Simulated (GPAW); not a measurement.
**PbSe (Clausthalite): changed settings of a GW run in GPAW**

What do changed inputs do to GW on PbSe (Clausthalite)?

Method: PBE and many-body steps on it, plane waves, in GPAW 26.7.0.

### 1. Set-up

It takes space group Fm-3m (No. 225, cubic). The conventional cell has a = 6.121 Å, b = 6.121 Å, c = 6.121 Å, α = 90.00°, β = 90.00°, γ = 90.00°. Nearest to Pb lie 6 Se at 3.06 Å. Nearest to Se lie 6 Pb at 3.06 Å. Farther neighbours and most contacts between anions are not listed.

Structure file:

```
Pb Se
1.0
     0.00000    3.06065    3.06065
     3.06065    0.00000    3.06065
     3.06065    3.06065    0.00000
Pb Se
1 1
Cartesian
  0.0000 0.0000 0.0000
  3.0606 3.0606 3.0606
```

The cell and positions come from the Crystallography Open Database and are kept as given unless a step says otherwise. Spin-orbit coupling is left out unless a step names it.

### 2. Base

This step: GPAW 26.7.0; G0W0 on PBE, plane waves, PAW.

Now the one-shot GW correction: screening in the RPA, then the self-energy of the levels asked for.

Contents of run.py:

```python
import json
import numpy as np
from gpaw.mpi import world
from gpaw.response.g0w0 import G0W0

gw = G0W0('full.gpw',
    filename='gw',
    kpts=[0, 7],
    bands=(8, 12),
    ecut=90,
    nbands=111,
    integrate_gamma='WS',
    ppa=True)
gw.calculate()
res = {mode: {k: v for k, v in r.items() if k != 'sigma_eskwn'}
       for mode, r in gw.all_results.items()}

if world.rank == 0:
    with open('result.json', 'w') as f:
        json.dump(res, f, default=lambda x: x.tolist())
```

Run with:

```bash
$ mpirun -n 4 gpaw python run.py
```

Numbers of over 12 decimals in the logs are rounded to 6 here.

What it wrote:

```text
Using integrator: PointIntegrator
FrequencyGridDescriptor(from 0.000+0.000j to 0.000+27.211j eV, 2 points)
Nonperiodic BCs:  [False False False]
Using integrator: PointIntegrator
FrequencyGridDescriptor(from 0.000+0.000j to 0.000+27.211j eV, 2 points)
Nonperiodic BCs:  [False False False]
  ___  _ _ _
 |   || | | |
 | | || | | |
 |__ ||_____|
 |___|

BZ k-points: Symmetries present (total): 48

  [... matrices ...]
64 k-points: 4 x 4 x 4 Monkhorst-Pack grid + [1/8,1/8,1/8]
8 k-points in the irreducible part of the Brillouin zone
       k-points in crystal coordinates                weights
   0:     0.00000000    0.00000000    0.00000000          1/64
   1:     0.25000000    0.25000000    0.00000000          6/64
   2:     0.25000000    0.25000000    0.25000000          8/64
   3:     0.50000000    0.25000000   -0.25000000          6/64
   4:     0.50000000    0.25000000    0.25000000         12/64
   5:     0.50000000    0.50000000    0.00000000          3/64
   6:     0.50000000    0.50000000    0.25000000         24/64
   7:     0.50000000    0.50000000    0.50000000          4/64

Distributing spins, k-points and bands (1 x 2 x 4) over 4 processes
Number of blocks: 1

Quasi particle states:
k-points (IBZ indices): [0, 7]
Band range: (8, 12)
  [... matrices ...]
Computational parameters:
Plane wave cut-off: 90 eV
Number of bands: 111
Coulomb cutoff: None
Broadening: 0.1 eV

fxc modes: GW
Kernel: RPA
Using Godby-Needs plasmon-pole approximation:
  Fitting energy: i*E0, E0 = 1.000 Hartree
Summing all q:

Calculating screened Coulomb potential
No Coulomb truncation
FrequencyGridDescriptor(from 0.000+0.000j to 0.000+27.211j eV, 2 points)
Removing empty qpoint cache files...

Calculating chi0 body with:
    Ground state adapter containing:
    Number of spins: 1
    Number of kpoints: 64
    Number of irreducible kpoints: 8
    Number of completely occupied states: 10
    Number of partially occupied states: 10
    Occupied states memory: 2.109375 M / cpu

    Linear response parametrization:
    q_c: [0.0, 0.0, 0.0]
    Number of frequency points: 2
    Planewave cutoff: 90.0
    Number of bands: 111
    Number of planewaves: 113
    Broadening (eta): 1e-06
    comm.size: 4
    kncomm.size: 4
    blockcomm.size: 1

    Memory estimate of potentially large arrays:
        chi0_wGG: 0.389679 M / cpu
Integrating chi0 body.

Symmetries of q_c:
    Direct symmetries (Uq -> q): 48
    Indirect symmetries (TUq -> q): 0
In total 48 allowed symmetries.

  [... matrices ...]
8 groups of equivalent kpoints. 87.5% reduction.

Integral kind: response function
Integrating chi0 head and wings.

Symmetries of q_c:
    Direct symmetries (Uq -> q): 48
    Indirect symmetries (TUq -> q): 0
In total 48 allowed symmetries.

  [... matrices ...]
8 groups of equivalent kpoints. 87.5% reduction.

Integral kind: response function wings

Calculating chi0 body with:
    Ground state adapter containing:
    Number of spins: 1
    Number of kpoints: 64
    Number of irreducible kpoints: 8
    Number of completely occupied states: 10
    Number of partially occupied states: 10
    Occupied states memory: 2.109375 M / cpu

    Linear response parametrization:
[... the further q-points ...]

Results:
f:      Occupation numbers
eps:     KS-eigenvalues [eV]
vxc:     KS vxc [eV]
exx:     Exact exchange [eV]
sigma:   Self-energies [eV]
dsigma:  Self-energy derivatives
Z:       Renormalization factors
qp:      QP-energies [eV]

k-point 0 (0): (0.000, 0.000, 0.000)                GW
band       f     eps     vxc     exx   sigma  dsigma       Z      qp
                                                                   GW
   8   1.000   4.214 -14.165 -16.750   2.180  -0.301   0.769   3.903
   9   1.000   4.214 -14.165 -16.750   2.180  -0.301   0.769   3.903
  10   0.000  10.793 -13.474  -8.567  -4.587  -0.283   0.780  11.042
  11   0.000  10.793 -13.474  -8.567  -4.587  -0.283   0.780  11.042

k-point 1 (7): (0.500, 0.500, 0.500)                GW
band       f     eps     vxc     exx   sigma  dsigma       Z      qp
                                                                   GW
   8   1.000   4.628 -14.794 -17.183   1.999  -0.294   0.773   4.327
   9   1.000   6.140 -15.903 -16.812   0.851  -0.269   0.788   6.094
  10   0.000   6.385 -11.271  -8.143  -3.215  -0.246   0.803   6.315
  11   0.000   7.779 -11.907  -8.446  -3.440  -0.248   0.801   7.796
```

The job ended after 29 s (4 MPI ranks of Arm Neoverse V1, shared host; peak memory 1.2 GiB).

This step gave:

```
G0W0 gap on the points computed              : 0.2210 eV
least direct G0W0 gap on the computed points : 0.2210 eV
Z at the valence top                         : 0.7881
Z at the conduction bottom                   : 0.8028
starting gap on the mesh                     : 0.2446 eV
k of the valence top                         : 0.5, 0.5, 0.5
k of the conduction bottom                   : 0.5, 0.5, 0.5
```

The gap on the mesh goes from 0.24 eV to 0.22 eV, a correction of −0.02 eV.

### 3. Low response cutoff

run.py: that of step 2 with these lines changed.

```diff
@@ -9,4 +9,4 @@
     bands=(8, 12),
-    ecut=90,
-    nbands=111,
+    ecut=30,
+    nbands=171,
     integrate_gamma='WS',
```

Run with:

```bash
$ mpirun -n 4 gpaw python run.py
```

What it wrote:

```text
Using integrator: PointIntegrator
FrequencyGridDescriptor(from 0.000+0.000j to 0.000+27.211j eV, 2 points)
Nonperiodic BCs:  [False False False]
Using integrator: PointIntegrator
FrequencyGridDescriptor(from 0.000+0.000j to 0.000+27.211j eV, 2 points)
Nonperiodic BCs:  [False False False]
  ___  _ _ _
 |   || | | |
 | | || | | |
 |__ ||_____|
 |___|

BZ k-points: Symmetries present (total): 48

  [... matrices ...]
64 k-points: 4 x 4 x 4 Monkhorst-Pack grid + [1/8,1/8,1/8]
8 k-points in the irreducible part of the Brillouin zone
       k-points in crystal coordinates                weights
   0:     0.00000000    0.00000000    0.00000000          1/64
   1:     0.25000000    0.25000000    0.00000000          6/64
   2:     0.25000000    0.25000000    0.25000000          8/64
[...]
6:     0.50000000    0.50000000    0.25000000         24/64
   7:     0.50000000    0.50000000    0.50000000          4/64

Distributing spins, k-points and bands (1 x 2 x 4) over 4 processes
Number of blocks: 1

Quasi particle states:
k-points (IBZ indices): [0, 7]
Band range: (8, 12)
  [... matrices ...]
Computational parameters:
Plane wave cut-off: 30 eV
Number of bands: 171
Coulomb cutoff: None
Broadening: 0.1 eV

fxc modes: GW
Kernel: RPA
Using Godby-Needs plasmon-pole approximation:
  Fitting energy: i*E0, E0 = 1.000 Hartree
Summing all q:

Calculating screened Coulomb potential
No Coulomb truncation
FrequencyGridDescriptor(from 0.000+0.000j to 0.000+27.211j eV, 2 points)
Removing empty qpoint cache files...

Calculating chi0 body with:
    Ground state adapter containing:
    Number of spins: 1
    Number of kpoints: 64
    Number of irreducible kpoints: 8
    Number of completely occupied states: 10
    Number of partially occupied states: 10
[...]
Number of frequency points: 2
    Planewave cutoff: 30.0
    Number of bands: 171
    Number of planewaves: 15
    Broadening (eta): 1e-06
    comm.size: 4
    kncomm.size: 4
    blockcomm.size: 1

    Memory estimate of potentially large arrays:
        chi0_wGG: 0.00686646 M / cpu
Integrating chi0 body.

Symmetries of q_c:
    Direct symmetries (Uq -> q): 48
    Indirect symmetries (TUq -> q): 0
In total 48 allowed symmetries.

  [... matrices ...]
8 groups of equivalent kpoints. 87.5% reduction.

Integral kind: response function
Integrating chi0 head and wings.

Symmetries of q_c:
    Direct symmetries (Uq -> q): 48
    Indirect symmetries (TUq -> q): 0
In total 48 allowed symmetries.

  [... matrices ...]
8 groups of equivalent kpoints. 87.5% reduction.

Integral kind: response function wings

Calculating chi0 body with:
    Ground state adapter containing:
    Number of spins: 1
    Number of kpoints: 64
    Number of irreducible kpoints: 8
    Number of completely occupied states: 10
    Number of partially occupied states: 10
    Occupied states memory: 2.109375 M / cpu

    Linear response parametrization:
[... the further q-points ...]

Results:
f:      Occupation numbers
eps:     KS-eigenvalues [eV]
vxc:     KS vxc [eV]
exx:     Exact exchange [eV]
sigma:   Self-energies [eV]
dsigma:  Self-energy derivatives
Z:       Renormalization factors
qp:      QP-energies [eV]

k-point 0 (0): (0.000, 0.000, 0.000)                GW
band       f     eps     vxc     exx   sigma  dsigma       Z      qp
                                                                   GW
   8   1.000   4.214 -14.165 -16.750   2.545  -0.281   0.781   4.183
   9   1.000   4.214 -14.165 -16.750   2.545  -0.281   0.781   4.183
  10   0.000  10.793 -13.474  -8.567  -4.294  -0.270   0.788  11.276
[...]
k-point 1 (7): (0.500, 0.500, 0.500)                GW
band       f     eps     vxc     exx   sigma  dsigma       Z      qp
                                                                   GW
[...]
10   0.000   6.385 -11.271  -8.143  -3.105  -0.238   0.808   6.403
  11   0.000   7.779 -11.907  -8.446  -3.180  -0.240   0.807   8.006
```

Run time: 35 s. Hardware: 4 MPI ranks; peak memory 1.2 GiB.

Numbers from this step:

- G0W0 gap on the points computed: 0.01044 eV
- least direct G0W0 gap on the computed points: 0.01044 eV
- Z at the valence top: 0.7993
- Z at the conduction bottom: 0.8077
- starting gap on the mesh: 0.2446 eV
- k of the valence top: 0.5, 0.5, 0.5
- k of the conduction bottom: 0.5, 0.5, 0.5

### 4. Unknown kernel

This step: G0W0 with a vertex from the B3LYP kernel on PBE, plane waves, PAW.

run.py: that of step 3 with these lines changed.

```diff
@@ -9,6 +9,7 @@
     bands=(8, 12),
-    ecut=30,
+    ecut=120,
     nbands=171,
     integrate_gamma='WS',
-    ppa=True)
+    ppa=True,
+    xc='B3LYP')
 gw.calculate()
```

Run with:

```bash
$ mpirun -n 4 gpaw python run.py
```

What it wrote:

```text
Using integrator: PointIntegrator
FrequencyGridDescriptor(from 0.000+0.000j to 0.000+27.211j eV, 2 points)
Nonperiodic BCs:  [False False False]
Using integrator: PointIntegrator
FrequencyGridDescriptor(from 0.000+0.000j to 0.000+27.211j eV, 2 points)
Nonperiodic BCs:  [False False False]

--- the script ended with ---
AttributeError: 'XCFlags' object has no attribute 'xc'
```

Elapsed: 13 s, on 4 MPI ranks; peak memory 0.54 GiB.

The run stopped with an error after 13 s.

The program's words: AttributeError: 'XCFlags' object has no attribute 'xc'

The fault put into this input: unknown kernel.

### 5. The runs together

Times are wall times on 4 MPI ranks of Arm Neoverse V1, shared host, good to a factor of about two.

```csv
run,mesh,bands,screening cutoff (eV),DFT gap (eV),gap on the mesh (eV),direct (eV),time
base,4×4×4,111,90,0.245,0.221,0.221,29 s
low response cutoff,4×4×4,171,30,0.245,0.010,0.010,35 s
```

### 6. Outcome

```yaml
base: 0.221 eV
low_response_cutoff: 0.010 eV
known_limits: not at the basis limit; model gap, bands may invert with spin-orbit coupling; no spin-orbit coupling; coarse k mesh
```

What this shows: Low response cutoff: −0.211 eV against base (keys changed: ecut_chi and nbands; the shift is their joint effect). Bands and cutoff are finite, so the gap is not at the basis limit. The miss can reach some tenths of an eV and take either sign; the mesh is an error of its own. These stock PAW sets were not made for GW; the filled d or f shell of Se lies in the frozen core, which bears on start and correction. In the G0W0 runs levels were corrected at 2 k points alone, so a gap called «on the mesh» is the least over those, and an edge elsewhere would be missed. The 4×4×4 mesh is coarse for this cell, which bears on the long-range parts of exchange and screening. Where an edge is built on 6p states of lead, bismuth or thallium, scalar-relativistic gaps usually stand too wide, by a few tenths to over one eV. With atoms this heavy and so narrow a gap, spin-orbit coupling can invert the bands. These scalar-relativistic gaps are then model values, not to be set against experiment, and a spin-orbit change taken from DFT can't simply be added.

[Paths, hosts, dates, memory and timing lines, banners, echoed tables and standing remarks are left out of the program output.]

[Logs are printed without paths, hosts, clocks, repeated set-up lines and the standing remarks that a program may print on its own settings, such as how far it seeks lower states.]

[Runs of the session that timed out or met a known fault of the program may be left out.]

[Hosts, paths, dates, database ids (printed as entryN), source tags and the programs' standing remarks are cut or masked in the printed files.]
